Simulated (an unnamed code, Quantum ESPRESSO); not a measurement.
# Lattice dynamics of BeSe (F-43m) in two programs, part 2 of 4

Wanted: phonon bands, density of states and zone-centre response of BeSe (F-43m).

Quantum ESPRESSO 7.5; DFT LDA, scalar-relativistic, plane waves, GBRV ultrasoft pseudopotentials.

So far. Step 2 (A first look): A gap of 2.4 eV opens on this mesh, so the crystal is taken as an insulator; the start stands at 0.81 GPa. Step 4 (Ground state): The cell stands at 0.004 GPa, close enough for phonons. The relaxed cell has a = 5.085 Å (conventional setting).

The database entry behind the starting cell differs from later determinations by our own check (about 1.3 % short), so it need not match the best structure at ambient conditions.

## 5. Phonons on a q mesh

Linear response treats each wavevector in the unit cell, with no supercell; the 4×4×4 mesh fixes the range of the force constants to be had.

Contents of ph.in:

```
phonons
&INPUTPH
  prefix = 'x'
  outdir = './tmp'
  fildyn = 'x.dyn'
  tr2_ph = 1.0d-18
  epsil  = .true.
  ldisp  = .true.
  nq1    = 4
  nq2    = 4
  nq3    = 4
/
```

Launch:

```console
$ OMP_NUM_THREADS=1 mpirun -n 2 ph.x -nk 2 -in ph.in > ph.out
```

Numbers of over 12 decimals in the logs are rounded to 6 here.

Log:

```text
[banners, grids, parts of the stress and lines that vanish by symmetry left out]
[banner, memory and clock lines left out]
Program PHONON v.7.5

[...]
Exchange-correlation= PZ
                           (   1   1   0   0   0   0   0)
[...]
(   8 q-points):
[...]
kinetic-energy cut-off    =      45.0000  Ry
     charge density cut-off    =     270.0000  Ry
     convergence threshold     =      1.0E-18
[...]
Exchange-correlation= PZ
                           (   1   1   0   0   0   0   0)
[...]
q = (   0.0000000   0.0000000   0.0000000 )
     25 Sym.Ops. (with q -> -q+G )
     G cutoff =  631.4108  (  16529 G-vectors)     FFT grid: ( 36, 36, 36)
     G cutoff =  420.9406  (   9185 G-vectors)  smooth grid: ( 30, 30, 30)
     number of k points=    29
[...]
Mode symmetry, T_d (-43m)  point group:
[...]
Dielectric constant
[...]
End of electric fields calculation
          Dielectric constant in cartesian axis
          (       6.196418662      -0.000000000      -0.000000000 )
          (      -0.000000000       6.196418662       0.000000000 )
          (      -0.000000000      -0.000000000       6.196418662 )
          Effective charges (d Force / dE) in cartesian axis without acoustic sum rule applied (asr)
           atom    1  Be    Mean Z*:        1.49160
      Ex  (        1.49160       -0.00000       -0.00000 )
      Ey  (       -0.00000        1.49160        0.00000 )
      Ez  (       -0.00000        0.00000        1.49160 )
           atom    2  Se    Mean Z*:       -1.49415
      Ex  (       -1.49415       -0.00000        0.00000 )
      Ey  (       -0.00000       -1.49415        0.00000 )
      Ez  (        0.00000        0.00000       -1.49415 )
          Effective charges Sum: Mean:       -0.00255
[...]
Effective charges (d Force / dE) in cartesian axis with asr applied:
           atom    1  Be    Mean Z*:        1.49288
[...]
atom    2  Se    Mean Z*:       -1.49288
[...]
Representation #   1 modes #   1   2   3
[...]
End of self-consistent calculation
     Convergence has been achieved
     Representation #   2 modes #   4   5   6
[...]
End of self-consistent calculation
     Convergence has been achieved
[...]
Dielectric constant in cartesian axis
          (       6.196418662      -0.000000000      -0.000000000 )
          (      -0.000000000       6.196418662       0.000000000 )
          (      -0.000000000      -0.000000000       6.196418662 )
          Effective charges (d Force / dE) in cartesian axis without acoustic sum rule applied (asr)
           atom    1  Be    Mean Z*:        1.49160
      Ex  (        1.49160       -0.00000       -0.00000 )
      Ey  (       -0.00000        1.49160        0.00000 )
      Ez  (       -0.00000        0.00000        1.49160 )
           atom    2  Se    Mean Z*:       -1.49415
      Ex  (       -1.49415       -0.00000        0.00000 )
      Ey  (       -0.00000       -1.49415        0.00000 )
      Ez  (        0.00000        0.00000       -1.49415 )
          Effective charges Sum: Mean:       -0.00255
[...]
Effective charges (d Force / dE) in cartesian axis with asr applied:
           atom    1  Be    Mean Z*:        1.49288
[...]
atom    2  Se    Mean Z*:       -1.49288
[...]
Effective charges (d P / du) in cartesian axis
[...]
q = (    0.000000000   0.000000000   0.000000000 )
[...]
freq (    1) =      -0.209012 [THz] =      -6.971883 [cm-1]
     freq (    2) =      -0.209012 [THz] =      -6.971883 [cm-1]
     freq (    3) =      -0.209012 [THz] =      -6.971883 [cm-1]
     freq (    4) =      15.675847 [THz] =     522.889988 [cm-1]
     freq (    5) =      15.675847 [THz] =     522.889988 [cm-1]
     freq (    6) =      15.675847 [THz] =     522.889988 [cm-1]
[...]
Mode symmetry, T_d (-43m)  point group:
     freq (   1-   3) =         -7.0  [cm-1]   --> T_2  G_15 P_4   I+R
     freq (   4-   6) =        522.9  [cm-1]   --> T_2  G_15 P_4   I+R
[...]
Mode symmetry, C_3v (3m)   point group:
[...]
Representation #   1 mode #   1
[...]
End of self-consistent calculation
     Convergence has been achieved
     Representation #   2 mode #   2
[...]
End of self-consistent calculation
     Convergence has been achieved
     Representation #   3 modes #   3   4
[...]
Convergence has been achieved
     Representation #   4 modes #   5   6
[...]
Convergence has been achieved
[...]
q = (   -0.250000000   0.250000000  -0.250000000 )
[...]
freq (    1) =       2.308089 [THz] =      76.989573 [cm-1]
     freq (    2) =       2.308089 [THz] =      76.989573 [cm-1]
     freq (    3) =       4.788573 [THz] =     159.729614 [cm-1]
     freq (    4) =      15.385400 [THz] =     513.201695 [cm-1]
     freq (    5) =      15.385400 [THz] =     513.201695 [cm-1]
     freq (    6) =      17.409520 [THz] =     580.719083 [cm-1]
[...]
Mode symmetry, C_3v (3m)   point group:
     freq (   1-   2) =         77.0  [cm-1]   --> E    L_3
     freq (   3-   3) =        159.7  [cm-1]   --> A_1  L_1
     freq (   4-   5) =        513.2  [cm-1]   --> E    L_3
     freq (   6-   6) =        580.7  [cm-1]   --> A_1  L_1
[...]
Mode symmetry, C_3v (3m)   point group:
[...]
Representation #   1 mode #   1
[...]
Convergence has been achieved
     Representation #   2 mode #   2
[...]
Convergence has been achieved
     Representation #   3 modes #   3   4
[...]
Convergence has been achieved
     Representation #   4 modes #   5   6
[...]
Convergence has been achieved
[...]
q = (    0.500000000  -0.500000000   0.500000000 )
[...]
freq (    1) =       2.955795 [THz] =      98.594701 [cm-1]
     freq (    2) =       2.955795 [THz] =      98.594701 [cm-1]
[...]
Mode symmetry, C_3v (3m)   point group:
     freq (   1-   2) =         98.6  [cm-1]   --> E    L_3
     freq (   3-   3) =        221.7  [cm-1]   --> A_1  L_1
     freq (   4-   5) =        511.2  [cm-1]   --> E    L_3
     freq (   6-   6) =        580.2  [cm-1]   --> A_1  L_1
[...]
Mode symmetry, C_2v (mm2)  point group:
[...]
Convergence has been achieved
[...]
Convergence has been achieved
[...]
Convergence has been achieved
[...]
Convergence has been achieved
[...]
q = (    0.000000000   0.500000000   0.000000000 )
[...]
Mode symmetry, C_2v (mm2)  point group:
     freq (   1-   1) =        107.0  [cm-1]   --> B_1  D_3  S_3
     freq (   2-   2) =        107.0  [cm-1]   --> B_2  D_4  S_4
     freq (   3-   3) =        161.7  [cm-1]   --> A_1  D_1  S_1
     freq (   4-   4) =        495.5  [cm-1]   --> B_1  D_3  S_3
     freq (   5-   5) =        495.5  [cm-1]   --> B_2  D_4  S_4
     freq (   6-   6) =        599.3  [cm-1]   --> A_1  D_1  S_1
[...]
Mode symmetry, C_s (m)     point group:
[...]
q = (    0.750000000  -0.250000000   0.750000000 )
[...]
Mode symmetry, C_s (m)     point group:
     freq (   1-   1) =        125.0  [cm-1]   --> A''
     freq (   2-   2) =        159.2  [cm-1]   --> A'
     freq (   3-   3) =        204.5  [cm-1]   --> A'
     freq (   4-   4) =        491.7  [cm-1]   --> A''
     freq (   5-   5) =        499.1  [cm-1]   --> A'
     freq (   6-   6) =        573.6  [cm-1]   --> A'
[...]
Mode symmetry, C_s (m)     point group:
[...]
q = (    0.500000000   0.000000000   0.500000000 )
[...]
Mode symmetry, C_s (m)     point group:
     freq (   1-   1) =        111.4  [cm-1]   --> A''
     freq (   2-   2) =        157.3  [cm-1]   --> A'
     freq (   3-   3) =        189.6  [cm-1]   --> A'
     freq (   4-   4) =        502.7  [cm-1]   --> A''
     freq (   5-   5) =        511.0  [cm-1]   --> A'
     freq (   6-   6) =        552.3  [cm-1]   --> A'
[...]
Mode symmetry, D_2d (-42m) point group:
[...]
Representation #   3 modes #   3   4
[...]
Convergence has been achieved
     Representation #   4 modes #   5   6
[...]
Convergence has been achieved
[...]
q = (    0.000000000  -1.000000000   0.000000000 )
[...]
freq (    5) =      14.399543 [THz] =     480.317052 [cm-1]
     freq (    6) =      18.659000 [THz] =     622.397252 [cm-1]
[...]
Mode symmetry, D_2d (-42m) point group:
     freq (   1-   2) =        138.4  [cm-1]   --> E    X_5  W_3
     freq (   3-   3) =        223.3  [cm-1]   --> A_1  X_1  W_1
     freq (   4-   5) =        480.3  [cm-1]   --> E    X_5  W_3
     freq (   6-   6) =        622.4  [cm-1]   --> B_2  X_3  W_2
[...]
Mode symmetry, S_4 (-4)    point group:
[...]
Convergence has been achieved
[...]
Convergence has been achieved
[...]
Convergence has been achieved
[...]
Convergence has been achieved
     Representation #   5 mode #   5
[...]
End of self-consistent calculation
     Convergence has been achieved
     Representation #   6 mode #   6
[...]
End of self-consistent calculation
     Convergence has been achieved
[...]
q = (   -0.500000000  -1.000000000   0.000000000 )
[...]
freq (    1) =       4.889147 [THz] =     163.084382 [cm-1]
     freq (    2) =       5.218942 [THz] =     174.085157 [cm-1]
     freq (    3) =       5.937760 [THz] =     198.062363 [cm-1]
     freq (    4) =      14.428563 [THz] =     481.285067 [cm-1]
     freq (    5) =      15.488052 [THz] =     516.625817 [cm-1]
     freq (    6) =      16.321113 [THz] =     544.413740 [cm-1]
[...]
Mode symmetry, S_4 (-4)    point group:
     freq (   1-   1) =        163.1  [cm-1]   --> E*   W_2
     freq (   2-   2) =        174.1  [cm-1]   --> B    W_3
     freq (   3-   3) =        198.1  [cm-1]   --> A    W_1
     freq (   4-   4) =        481.3  [cm-1]   --> B    W_3
     freq (   5-   5) =        516.6  [cm-1]   --> E*   W_2
     freq (   6-   6) =        544.4  [cm-1]   --> E    W_4
```

This step gave:

* miss of the charge sum rule: 0.002550 e
* largest acoustic frequency at the zone centre before the sum rule: -6.97 cm⁻¹
* highest optical zone-centre mode (no LO-TO term): 522.9 cm⁻¹
* lowest optical zone-centre mode: 522.9 cm⁻¹
* mean high-frequency dielectric constant: 6.196
* largest Born charge in size (third of the trace): 1.494 e
* lowest mode on the q mesh (acoustic ones at the zone centre apart): 76.99 cm⁻¹

Frequencies (cm⁻¹) at each irreducible wavevector; negative means imaginary. Frequencies by wavevector:

```
  q (fractions)  star  mode 1  mode 2  mode 3  mode 4  mode 5  mode 6
          0 0 0     1   -6.97   -6.97   -6.97   522.9   522.9   522.9
       0 0 0.25     8   76.99   76.99   159.7   513.2   513.2   580.7
       0 0 -0.5     4   98.59   98.59   221.7   511.2   511.2   580.2
    0 0.25 0.25     6     107     107   161.7   495.5   495.5   599.3
    0 0.25 -0.5    24     125   159.2   204.5   491.7   499.1   573.6
   0 0.25 -0.25    12   111.4   157.3   189.6   502.7     511   552.3
    0 -0.5 -0.5     3   138.4   138.4   223.3   480.3   480.3   622.4
0.25 -0.5 -0.25     6   163.1   174.1   198.1   481.3   516.6   544.4
```

Born charge (rows field, columns displacement), before the sum rule (e), principal values of the symmetric part by kind of site:

```
atom  atoms with these values    low  middle   high   mean
 Be1                        1   1.49    1.49   1.49   1.49
 Se2                        1  -1.49   -1.49  -1.49  -1.49
```

In full for Be1:

```
1.49 0.00 0.00
0.00 1.49 0.00
0.00 0.00 1.49
```

High-frequency dielectric tensor:

```
6.20 0.00 0.00
0.00 6.20 0.00
0.00 0.00 6.20
```

The acoustic modes at Γ come out as far as 7.0 cm⁻¹ from zero, where they should vanish, a small numerical error; the Born charges miss their sum rule by 0.0026 e, which is good.

## 6. Fourier transform to real space

The dynamical matrices of the mesh are Fourier-transformed to force constants in real space, after the long-range dipole part is taken out.

Contents of q2r.in:

```
&INPUT
  fildyn = 'x.dyn'
  zasr   = 'simple'
  flfrc  = 'x.fc'
/
```

Launch:

```console
$ q2r.x < q2r.in > q2r.out
```

Log:

```text
[banners, grids, parts of the stress and lines that vanish by symmetry left out]
[banner, memory and clock lines left out]
Program Q2R v.7.5

  reading grid info from file x.dyn0

  reading force constants from file x.dyn1
 macroscopic fields = T
   6.19642  -0.00000  -0.00000
  -0.00000   6.19642  -0.00000
[...]
na=            1
[...]
na=            2
[...]
-0.00000  -1.49415   0.00000
   0.00000   0.00000  -1.49415
  alpha Ewald:    2.338559
  nqs=            1
 q=   0.00000000  0.00000000  0.00000000
  reading force constants from file x.dyn2
  alpha Ewald:    2.338559
  nqs=            8
 q=  -0.25000000  0.25000000 -0.25000000
[...]
reading force constants from file x.dyn7
  alpha Ewald:    2.338559
  nqs=            3
[...]
reading force constants from file x.dyn8
  alpha Ewald:    2.338559
  nqs=            6
[...]
q=   0.00000000 -0.50000000 -1.00000000
 q=   0.00000000  0.50000000 -1.00000000

      q-space grid ok, #points =   64

      fft-check success (sum of imaginary terms < 10^-12)
```

## 7. Dispersion

From the force constants any wavevector is cheap; points of the mesh come back as solved, but for the sum rule and, in polar crystals, the LO-TO term at Γ; the rest is interpolation.

Contents of matdyn.in:

```
&INPUT
  asr              = 'simple'
  flfrc            = 'x.fc'
  flfrq            = 'x.freq'
  flvec            = 'x.modes'
  q_in_band_form   = .true.
  q_in_cryst_coord = .true.
/
8
  0.0000000   0.0000000   0.0000000  12  ! GAMMA
 -0.0000000   0.5000000   0.5000000  12  ! X
 -0.0000000   0.6250000   0.3750000   1  ! U
 -0.3750000   0.3750000   0.0000000  12  ! K
  0.0000000   0.0000000   0.0000000  12  ! GAMMA
 -0.0000000   0.5000000   0.0000000  12  ! L
 -0.2500000   0.5000000   0.2500000  12  ! W
 -0.0000000   0.5000000   0.5000000   1  ! X
```

Launch:

```console
$ matdyn.x -in matdyn.in > matdyn.out
```

Log:

```text
[banner, memory and clock lines left out]
Program MATDYN v.7.5

 mass for atomic type   1 not given; uses mass from file x.fc
 mass for atomic type   2 not given; uses mass from file x.fc
```

This step gave:

```
lowest frequency on the path : 0 cm⁻¹
```

Matdyn.x, sum rule simple. The phonon branches at the labelled points (cm⁻¹):

```
    point  branch 1  branch 2  branch 3  branch 4  branch 5  branch 6
        Γ         0         0         0       523       523       583
  halfway       107       107       162       496       496       599
        X       138       138       223       480       480       622
  halfway       138       153       219       482       483       608
        U       134       178       207       488       488       577
jump to K       134       178       207       488       488       577
  halfway        91       127       166       510       515       565
        Γ         0         0         0       523       523       583
  halfway        77        77       160       513       513       581
        L        99        99       222       511       511       580
  halfway       126       153       210       494       514       554
        W       163       174       198       481       517       544
  halfway       151       152       215       481       489       593
        X       138       138       223       480       480       622
```

The phonon branches as a text plot (rows in cm⁻¹):

```
    610 |      **********                                     ***
    584 |******          *       *******************         *
    558 |                 *******                   ****** **
    532 |***                       *******                *
    506 |   ****            ********      ********************
    480 |       ************                           **********
    454 |
    428 |
    402 |
    376 |
    350 |
    324 |
    298 |
    272 |
    246 |
    220 |         ********                      *******      ****
    195 |        *        *****               **       ******
    169 |      **       **  *****           **         *******
    143 |     *   **********   * *         *         *****   ****
    117 |    * ***          *** ***       *        ****
     91 |   * *                ** **     *   *******
     65 |  ***                   ****   * ***
     39 | **                       **** **
     13 |**                          ***
         Γ           X  U|K            Γ         L        W     X
```

All branches are real along the path.

## 8. Density of states

Sums over the zone need many more wavevectors than were solved, so the interpolation is sampled on a dense mesh.

Contents of matdyn.in:

```
&INPUT
  asr    = 'simple'
  flfrc  = 'x.fc'
  dos    = .true.
  fldos  = 'x.dos'
  nk1    = 15
  nk2    = 15
  nk3    = 15
  deltaE = 1.0
/
```

Launch:

```console
$ matdyn.x -in matdyn.in > matdyn.out
```

Log:

```text
[banner, memory and clock lines left out]
Program MATDYN v.7.5

 mass for atomic type   1 not given; uses mass from file x.fc
 mass for atomic type   2 not given; uses mass from file x.fc
```

Numbers from this step:

| Quantity | Value |
| --- | --- |
| share of modes beyond 3i cm⁻¹ on the dense interpolated mesh | 0 |
| zero-point energy per atom | 62.64 meV |
| heat capacity at 300 K | 19.47 J/(mol atoms K) |
| vibrational entropy at 300 K | 21.36 J/(mol atoms K) |

The phonon density of states has structure finer than the step of the table below, so its rows give means over 20 cm⁻¹, whole bins alone (the curve runs from 0 to 620 cm⁻¹). Peaks (cm⁻¹: height): total 140.0: 0.0344, 204.0: 0.0457, 484.0: 0.0581, 512.0: 0.106, 576.0: 0.0279; Be 484.0: 0.0535, 512.0: 0.0983, 576.0: 0.0272; Se 140.0: 0.0319, 204.0: 0.0451, 512.0: 0.00806.

Tetrahedra. The phonon density of states by wavenumber; means over each step; values in 1/cm⁻¹/cell:

```
wavenumber (cm⁻¹)    total       Be       Se
               20   1.7e-4   1.7e-5   1.5e-4
               40  0.00101   1.0e-4   9.1e-4
               60  0.00268   2.6e-4  0.00242
               80  0.00609   5.6e-4  0.00552
              100   0.0166  0.00142   0.0152
              120   0.0256  0.00203   0.0236
              140   0.0296  0.00213   0.0274
              160   0.0195  0.00124   0.0183
              180   0.0126   6.4e-4   0.0120
              200   0.0272   4.2e-4   0.0267
              220  0.00897   7.9e-5  0.00889
              240        0        0        0
              260        0        0        0
              280        0        0        0
              300        0        0        0
              320        0        0        0
              340        0        0        0
              360        0        0        0
              380        0        0        0
              400        0        0        0
              420        0        0        0
              440        0        0        0
              460        0        0        0
              480   0.0215   0.0198  0.00168
              500   0.0489   0.0452  0.00372
              520   0.0292   0.0269  0.00230
              540  0.00114  0.00113   1.1e-5
              560   0.0209   0.0206   3.2e-4
              580   0.0214   0.0207   7.2e-4
              600  0.00581  0.00569   1.2e-4
```

Harmonic thermodynamic functions per atom, summed over the density of states scaled to three modes an atom; melting is ignored. Thermodynamic functions:

```
T (K)  F_vib (meV/atom)  S (J/mol-atom/K)  C_V (J/mol-atom/K)
    0             62.64                 0                   0
   50             62.46             1.447               3.732
  100              60.6             5.827                8.99
  200             50.11             14.22               15.58
  300             31.55             21.36               19.47
  400              6.25             27.27                21.5
  500            -24.63              32.2               22.61
  600            -60.23             36.38               23.27
  700            -99.86             40.01               23.69
  800              -143             43.19               23.97
  900            -189.3             46.02               24.17
 1000            -238.3             48.58               24.31
```

At 300 K the heat capacity has reached 78 % of the Dulong-Petit value.

[end of part 2 of 4]

[Host names and launcher messages were left out of these logs when they were recorded.]

[Logs are printed without paths, hosts, clocks, repeated set-up lines and the standing remarks that a program may print on its own settings, such as how far it seeks lower states.]

[Hosts, paths, dates, database ids (printed as entryN), source tags and the programs' standing remarks are cut or masked in the printed files.]
